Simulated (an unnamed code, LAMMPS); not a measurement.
# A frame of liquid 56SiO2-7Al2O3-9FeO-14MgO-7CaO-5Na2O-2K2O (mol %) from 1700 K, run at 300 K (122 atoms) in motion

Wanted: a short trajectory of a frame of liquid 56SiO2-7Al2O3-9FeO-14MgO-7CaO-5Na2O-2K2O (mol %) from 1700 K, run at 300 K (122 atoms) with its pair distributions.

Main program and level: unnamed code; Kohn-Sham DFT, PBE, PAW (set soft_2), plane waves.

This is a report of a sequence of runs, with most program output left out.

## Step 1: Starting point

The cell holds 122 atoms: 24 Si, 6 Al, 4 Fe, 6 Mg, 3 Ca, 4 Na, 2 K and 73 O. Cell: a = 11.999 Å, b = 11.999 Å, c = 11.999 Å, α = 90.0°, β = 90.0°, γ = 90.0°. 122 atoms (24 Si, 6 Al, 4 Fe, 6 Mg, 3 Ca, 4 Na, 2 K, 73 O) placed at random at 2.64 g/cm³, melted at 3000 K for 20 ps at fixed volume with the Buckingham and Coulomb pair potential of Guillot and Sator (Geochim. Cosmochim. Acta 71, 1249 (2007)) with the boron terms of Wang et al. (J. Non-Cryst. Solids 498, 294 (2018)). Snapshot at the end of a hold of 10 ps at 1700 K and zero pressure.

Before any run, some limits are plain. The starting topology of bonds comes from the classical model, and needn't be the one that DFT or experiment would give. The cell was made at 1700 K but the dynamics is set to 300 K: the trajectory isn't one at 1700 K. Without a Hubbard term or exact exchange, open shells on Fe are likely too delocalised. The Brillouin zone is sampled at Γ only, in a cell whose shortest periodic width is 12 Å.

## Step 2: How the cell was made

A classical potential makes the cell, at a small fraction of what the same run would cost in DFT.

This step: classical MD, Buckingham and Coulomb pair potential of Guillot and Sator (Geochim. Cosmochim. Acta 71, 1249 (2007)) with the boron terms of Wang et al. (J. Non-Cryst. Solids 498, 294 (2018)) (LAMMPS 22 Jul 2025 - Update 4).

Contents of in.lmp:

```
# melt-quench of Si24Al6Fe4Mg6Ca3Na4K2O73
units metal
atom_style charge
boundary p p p
region box block 0 11.8827 0 11.8827 0 11.8827
create_box 8 box
mass 1 28.0850   # Si
mass 2 26.9815   # Al
mass 3 55.8450   # Fe
mass 4 24.3050   # Mg
mass 5 40.0780   # Ca
mass 6 22.9898   # Na
mass 7 39.0983   # K
mass 8 15.9990   # O
create_atoms 1 random 24 223442 NULL overlap 1.5 maxtry 2000
create_atoms 2 random 6 223449 NULL overlap 1.5 maxtry 2000
create_atoms 3 random 4 223456 NULL overlap 1.5 maxtry 2000
create_atoms 4 random 6 223463 NULL overlap 1.5 maxtry 2000
create_atoms 5 random 3 223470 NULL overlap 1.5 maxtry 2000
create_atoms 6 random 4 223477 NULL overlap 1.5 maxtry 2000
create_atoms 7 random 2 223484 NULL overlap 1.5 maxtry 2000
create_atoms 8 random 73 223491 NULL overlap 1.5 maxtry 2000
pair_style buck/coul/long 9.0
pair_coeff * * 0.0 1.0 0.0
pair_coeff 1 8 50306.10 0.161 46.2978   # Si-O
pair_coeff 2 8 28538.42 0.172 34.5778   # Al-O
pair_coeff 3 8 13032.93 0.19 0   # Fe-O
pair_coeff 4 8 32652.64 0.178 27.281   # Mg-O
pair_coeff 5 8 155667.70 0.178 42.2597   # Ca-O
pair_coeff 6 8 120303.80 0.17 0   # Na-O
pair_coeff 7 8 2284.77 0.29 0   # K-O
pair_coeff 8 8 9022.79 0.265 85.0921   # O-O
set type 1 charge 1.89
set type 2 charge 1.4175
# [... 34 lines left out ...]
compute msd all msd com yes
thermo 2500
fix md all npt temp 1700 1700 0.1 iso 0 0 1
run 10000 post no
print "== T1700: mean square displacement over the hold $(c_msd[4]:%.2f) A^2"
unfix md
uncompute msd
write_dump all custom T1700.dump id type xs ys zs modify sort id
```

Command:

```
$ lmp -in in.lmp -log none -nocite
```

## Step 3: Single point at the start

The forces at the start show how far the geometry lies from a minimum of this functional.

Contents of input.yaml:

```yaml
crystal:
  lattice:
    - [11.99882, 0.0, 0.0]
    - [0.0, 11.99882, 0.0]
    - [0.0, 0.0, 11.99882]
  atoms:
    - { symbol: Si, position: [0.23958, 0.46501, 0.64019] }
    - { symbol: Si, position: [0.05761, 0.73897, 0.15075] }
    - { symbol: Si, position: [0.0239, 0.32874, 0.23157] }
    - { symbol: Si, position: [0.1655, 0.62349, 0.84677] }
    - { symbol: Si, position: [0.00341, 0.84578, 0.62341] }
    - { symbol: Si, position: [0.9406, 0.66819, 0.79803] }
    - { symbol: Si, position: [0.90336, 0.44664, 0.65871] }
    - { symbol: Si, position: [0.31453, 0.23013, 0.03491] }
    - { symbol: Si, position: [0.38762, 0.63012, 0.50321] }
    - { symbol: Si, position: [0.54655, 0.8843, 0.31353] }
    - { symbol: Si, position: [0.5584, 0.4908, 0.82776] }
    - { symbol: Si, position: [0.74984, 0.36698, 0.96926] }
    - { symbol: Si, position: [0.77338, 0.61094, 0.3028] }
    - { symbol: Si, position: [0.20602, 0.10724, 0.85999] }
    - { symbol: Si, position: [0.64708, 0.96338, 0.68552] }
    - { symbol: Si, position: [0.79082, 0.37017, 0.21706] }
    - { symbol: Si, position: [0.42363, 0.87595, 0.96678] }
    - { symbol: Si, position: [0.2442, 0.83213, 0.53591] }
    - { symbol: Si, position: [0.65187, 0.28439, 0.45266] }
    - { symbol: Si, position: [0.3567, 0.51164, 0.00623] }
    - { symbol: Si, position: [0.16171, 0.94567, 0.33461] }
    - { symbol: Si, position: [0.99292, 0.07277, 0.50567] }
    - { symbol: Si, position: [0.23437, 0.13924, 0.2646] }
    - { symbol: Si, position: [0.06225, 0.47254, 0.4615] }
    - { symbol: Al, position: [0.59577, 0.75257, 0.54434] }
    - { symbol: Al, position: [0.03253, 0.22415, 0.67402] }
    - { symbol: Al, position: [0.15524, 0.85914, 0.95283] }
    - { symbol: Al, position: [0.69798, 0.71679, 0.74665] }
    - { symbol: Al, position: [0.4553, 0.1135, 0.45344] }
    - { symbol: Al, position: [0.80926, 0.13787, 0.5934] }
    - { symbol: Fe, position: [0.53936, 0.10072, 0.92849], spin: 4.0 }
    - { symbol: Fe, position: [0.48263, 0.34153, 0.60015], spin: 4.0 }
    [... 84 atom lines left out ...]
    - { symbol: O, position: [0.09865, 0.59304, 0.41052] }
    - { symbol: O, position: [0.05431, 0.82124, 0.04005] }
    - { symbol: O, position: [0.65076, 0.442, 0.91626] }
    - { symbol: O, position: [0.7146, 0.23692, 0.56185] }
    - { symbol: O, position: [0.2045, 0.68803, 0.1676] }
    - { symbol: O, position: [0.716, 0.57705, 0.42545] }
magnetization:
  spin_polarized: true
kpoints:
  mp_grid: { grid: [1, 1, 1] }
hamiltonian:
  xc: pbe
scf:
  occupations: { method: gaussian, width: 0.05 }
  lower_state_search: "off"
output:
  forces: true
```

Command:

```
$ dft run input.yaml --threads 8 --pin off --max-ram 15872MiB --backend cpu --events-out ev --progress --plain --runs-dir out
```

It took 3 min on 8 threads of Arm Neoverse V1, shared host; peak memory 4.5 GiB.

Numbers from this run:

```
free energy            : -103937.0106 eV
free energy per atom   : -851.9427 eV/atom
SCF cycles             : 76
r.m.s. force component : 1.906 eV/Å
longest force          : 9.233 eV/Å
Fermi energy           : 5.669 eV
total moment           : 8.057 μB
absolute moment        : 16.52 μB
```

The r.m.s. force component of 1.9 eV/Å sets the starting point.

Length of the force by element:

| element | coordination | atoms | mean length of the force (eV/Å) | spread | least | most |
| --- | --- | --- | --- | --- | --- | --- |
| Al | all | 6 | 3.64 | 1.71 | 1.14 | 5.82 |
| Ca | all | 3 | 1.85 | 0.596 | 1.38 | 2.69 |
| Fe | all | 4 | 2.42 | 0.594 | 1.40 | 2.89 |
| K | all | 2 | 2.30 | 0.062 | 2.24 | 2.36 |
| Mg | all | 6 | 3.43 | 1.33 | 0.972 | 4.73 |
| Na | all | 4 | 1.41 | 0.416 | 0.932 | 2.06 |
| O | all | 73 | 2.48 | 1.36 | 0.478 | 7.06 |
| Si | all | 24 | 4.16 | 2.03 | 0.992 | 9.23 |

## Step 4: Dynamics started at 300 K

A Nosé–Hoover thermostat steers the temperature while disturbing the dynamics little. The time step is 1.0 fs.

Edit input.yaml of step 3 so:

```diff
@@ -18 +18,8 @@
   forces: true
+md:
+  timestep: 1.0
+  n_steps: 26
+  ensemble: nvt_nose_hoover
+  temperature: 300
+  initial_velocities: maxwell_boltzmann
+  seed: 737
```

The job ended after 26 min (8 threads; peak memory 4.6 GiB; 3.4 h of CPU time).

The program notes that it switched symmetry off.

The trajectory, sampled:

| time (fs) | T (K) | potential (meV/atom) | conserved (meV/atom) |
| --- | --- | --- | --- |
| 0.0 | 300 | 0.0 | 0.00 |
| 2.0 | 363 | -8.1 | -0.04 |
| 3.0 | 436 | -17.6 | -0.10 |
| 5.0 | 634 | -43.1 | -0.23 |
| 7.0 | 846 | -70.6 | -0.34 |
| 9.0 | 1019 | -93.0 | -0.39 |
| 10.0 | 1079 | -101.1 | -0.40 |
| 12.0 | 1146 | -110.4 | -0.37 |
| 14.0 | 1157 | -113.0 | -0.29 |
| 16.0 | 1154 | -114.0 | -0.20 |
| 17.0 | 1161 | -115.7 | -0.17 |
| 19.0 | 1206 | -123.5 | -0.19 |
| 21.0 | 1281 | -135.6 | -0.27 |
| 23.0 | 1352 | -147.6 | -0.33 |
| 24.0 | 1377 | -152.4 | -0.34 |
| 26.0 | 1401 | -158.8 | -0.32 |

Mean square displacement from the first frame to the last: Si 0.041 Å², Al 0.039 Å², Fe 0.025 Å², Mg 0.14 Å², Ca 0.038 Å², Na 0.049 Å², K 0.062 Å², O 0.055 Å².

The mean square displacement by time lag; 7 of 8 lines:

| time lag (fs) | Al (Å²) | Ca (Å²) | Fe (Å²) | K (Å²) | Mg (Å²) | Na (Å²) | O (Å²) |
| --- | --- | --- | --- | --- | --- | --- | --- |
| 1.00 | 8.1e-5 | 6.5e-5 | 4.4e-5 | 1.0e-4 | 2.5e-4 | 8.6e-5 | 1.3e-4 |
| 2.00 | 3.3e-4 | 2.6e-4 | 1.8e-4 | 4.0e-4 | 0.00100 | 3.4e-4 | 5.3e-4 |
| 3.00 | 7.4e-4 | 5.8e-4 | 4.0e-4 | 9.1e-4 | 0.00226 | 7.6e-4 | 0.00119 |
| 4.00 | 0.00132 | 0.00102 | 7.1e-4 | 0.00161 | 0.00404 | 0.00135 | 0.00211 |
| 5.00 | 0.00209 | 0.00159 | 0.00110 | 0.00252 | 0.00632 | 0.00210 | 0.00329 |
| 6.00 | 0.00302 | 0.00228 | 0.00158 | 0.00362 | 0.00912 | 0.00301 | 0.00471 |
| 7.00 | 0.00413 | 0.00308 | 0.00215 | 0.00491 | 0.0124 | 0.00407 | 0.00636 |
| 8.00 | 0.00541 | 0.00400 | 0.00279 | 0.00640 | 0.0162 | 0.00529 | 0.00824 |
| 9.00 | 0.00685 | 0.00504 | 0.00352 | 0.00808 | 0.0205 | 0.00666 | 0.0103 |
| 10.00 | 0.00844 | 0.00618 | 0.00433 | 0.00995 | 0.0253 | 0.00817 | 0.0126 |
| 11.00 | 0.0102 | 0.00743 | 0.00521 | 0.0120 | 0.0305 | 0.00983 | 0.0150 |
| 12.00 | 0.0120 | 0.00879 | 0.00617 | 0.0142 | 0.0362 | 0.0116 | 0.0175 |
| 13.00 | 0.0140 | 0.0103 | 0.00720 | 0.0166 | 0.0423 | 0.0136 | 0.0202 |

Over the second half of 26 fs the temperature averages 1252 K, rising from about 1156 to 1390 K (means over the first and last quarter of that half). The conserved energy stays within 0.40 meV/atom, peak to peak. From first frame to last Mg has the largest mean square displacement, 0.14 Å² at the end; the farthest move is 0.57 Å. The mean temperature of 1252 K lies well off the 300 K of the input, so the thermostat hasn't yet brought the run to equilibrium. The run spans 0.03 ps, too short for its means to be equilibrium values.

## Step 5: Distances and neighbours late in the run

The g(r) is a mean over the second half.

Density 2.56 g/cm³, 14.16 Å³ an atom.

Mean of 15 frames. Pair distribution functions g(r), in bins of 0.2 Å:

| r (Å) | total | O-O | O-Si | O-Al | O-Mg | O-Fe | O-Na |
| --- | --- | --- | --- | --- | --- | --- | --- |
| 1.40 | 0.01 | 0.00 | 0.06 | 0.00 | 0.00 | 0.00 | 0.00 |
| 1.60 | 2.42 | 0.00 | 9.88 | 1.56 | 0.00 | 0.00 | 0.00 |
| 1.80 | 1.48 | 0.00 | 3.63 | 8.62 | 1.16 | 1.14 | 0.00 |
| 2.00 | 0.59 | 0.00 | 0.10 | 1.35 | 5.79 | 3.82 | 0.00 |
| 2.20 | 0.28 | 0.00 | 0.00 | 0.00 | 1.64 | 2.22 | 1.32 |
| 2.40 | 0.36 | 0.25 | 0.00 | 0.00 | 0.54 | 1.84 | 1.36 |
| 2.60 | 1.16 | 2.59 | 0.00 | 0.00 | 0.01 | 0.69 | 1.31 |
| 2.80 | 1.30 | 2.87 | 0.00 | 0.14 | 0.53 | 0.76 | 1.58 |
| 3.00 | 1.08 | 1.49 | 0.16 | 0.88 | 1.02 | 0.40 | 0.63 |
| 3.20 | 1.08 | 1.14 | 0.44 | 0.40 | 0.68 | 0.40 | 1.10 |
| 3.40 | 0.94 | 0.81 | 0.88 | 1.44 | 0.97 | 0.29 | 0.67 |
| 3.60 | 0.88 | 0.75 | 1.10 | 0.83 | 1.43 | 0.30 | 0.79 |
| 3.80 | 0.97 | 0.59 | 1.33 | 1.10 | 1.31 | 1.46 | 1.19 |
| 4.00 | 1.08 | 0.77 | 1.94 | 1.52 | 0.37 | 0.94 | 1.38 |
| 4.20 | 1.10 | 0.59 | 1.89 | 1.54 | 1.53 | 1.31 | 0.89 |
| 4.40 | 1.08 | 0.71 | 1.46 | 1.70 | 1.38 | 1.38 | 1.14 |
| 4.60 | 0.90 | 0.81 | 0.83 | 0.74 | 1.48 | 1.07 | 1.04 |
| 4.80 | 1.04 | 1.22 | 0.65 | 0.60 | 1.40 | 1.11 | 1.23 |
| 5.00 | 0.98 | 1.22 | 0.64 | 0.77 | 0.90 | 1.19 | 0.96 |
| 5.20 | 1.08 | 1.54 | 0.67 | 0.89 | 0.38 | 1.16 | 0.82 |
| 5.40 | 1.02 | 1.35 | 0.67 | 0.84 | 0.62 | 0.80 | 1.04 |
| 5.60 | 1.02 | 1.06 | 0.92 | 0.91 | 0.78 | 0.81 | 1.09 |
| 5.80 | 0.98 | 1.00 | 1.07 | 0.85 | 1.08 | 0.55 | 1.08 |

(Continued in part 2 of 2.)

[Logs are printed without paths, hosts, clocks, repeated set-up lines and the standing remarks that a program may print on its own settings, such as how far it seeks lower states.]

[Hosts, paths, dates, database ids (printed as entryN), source tags and the programs' standing remarks are cut or masked in the printed files.]
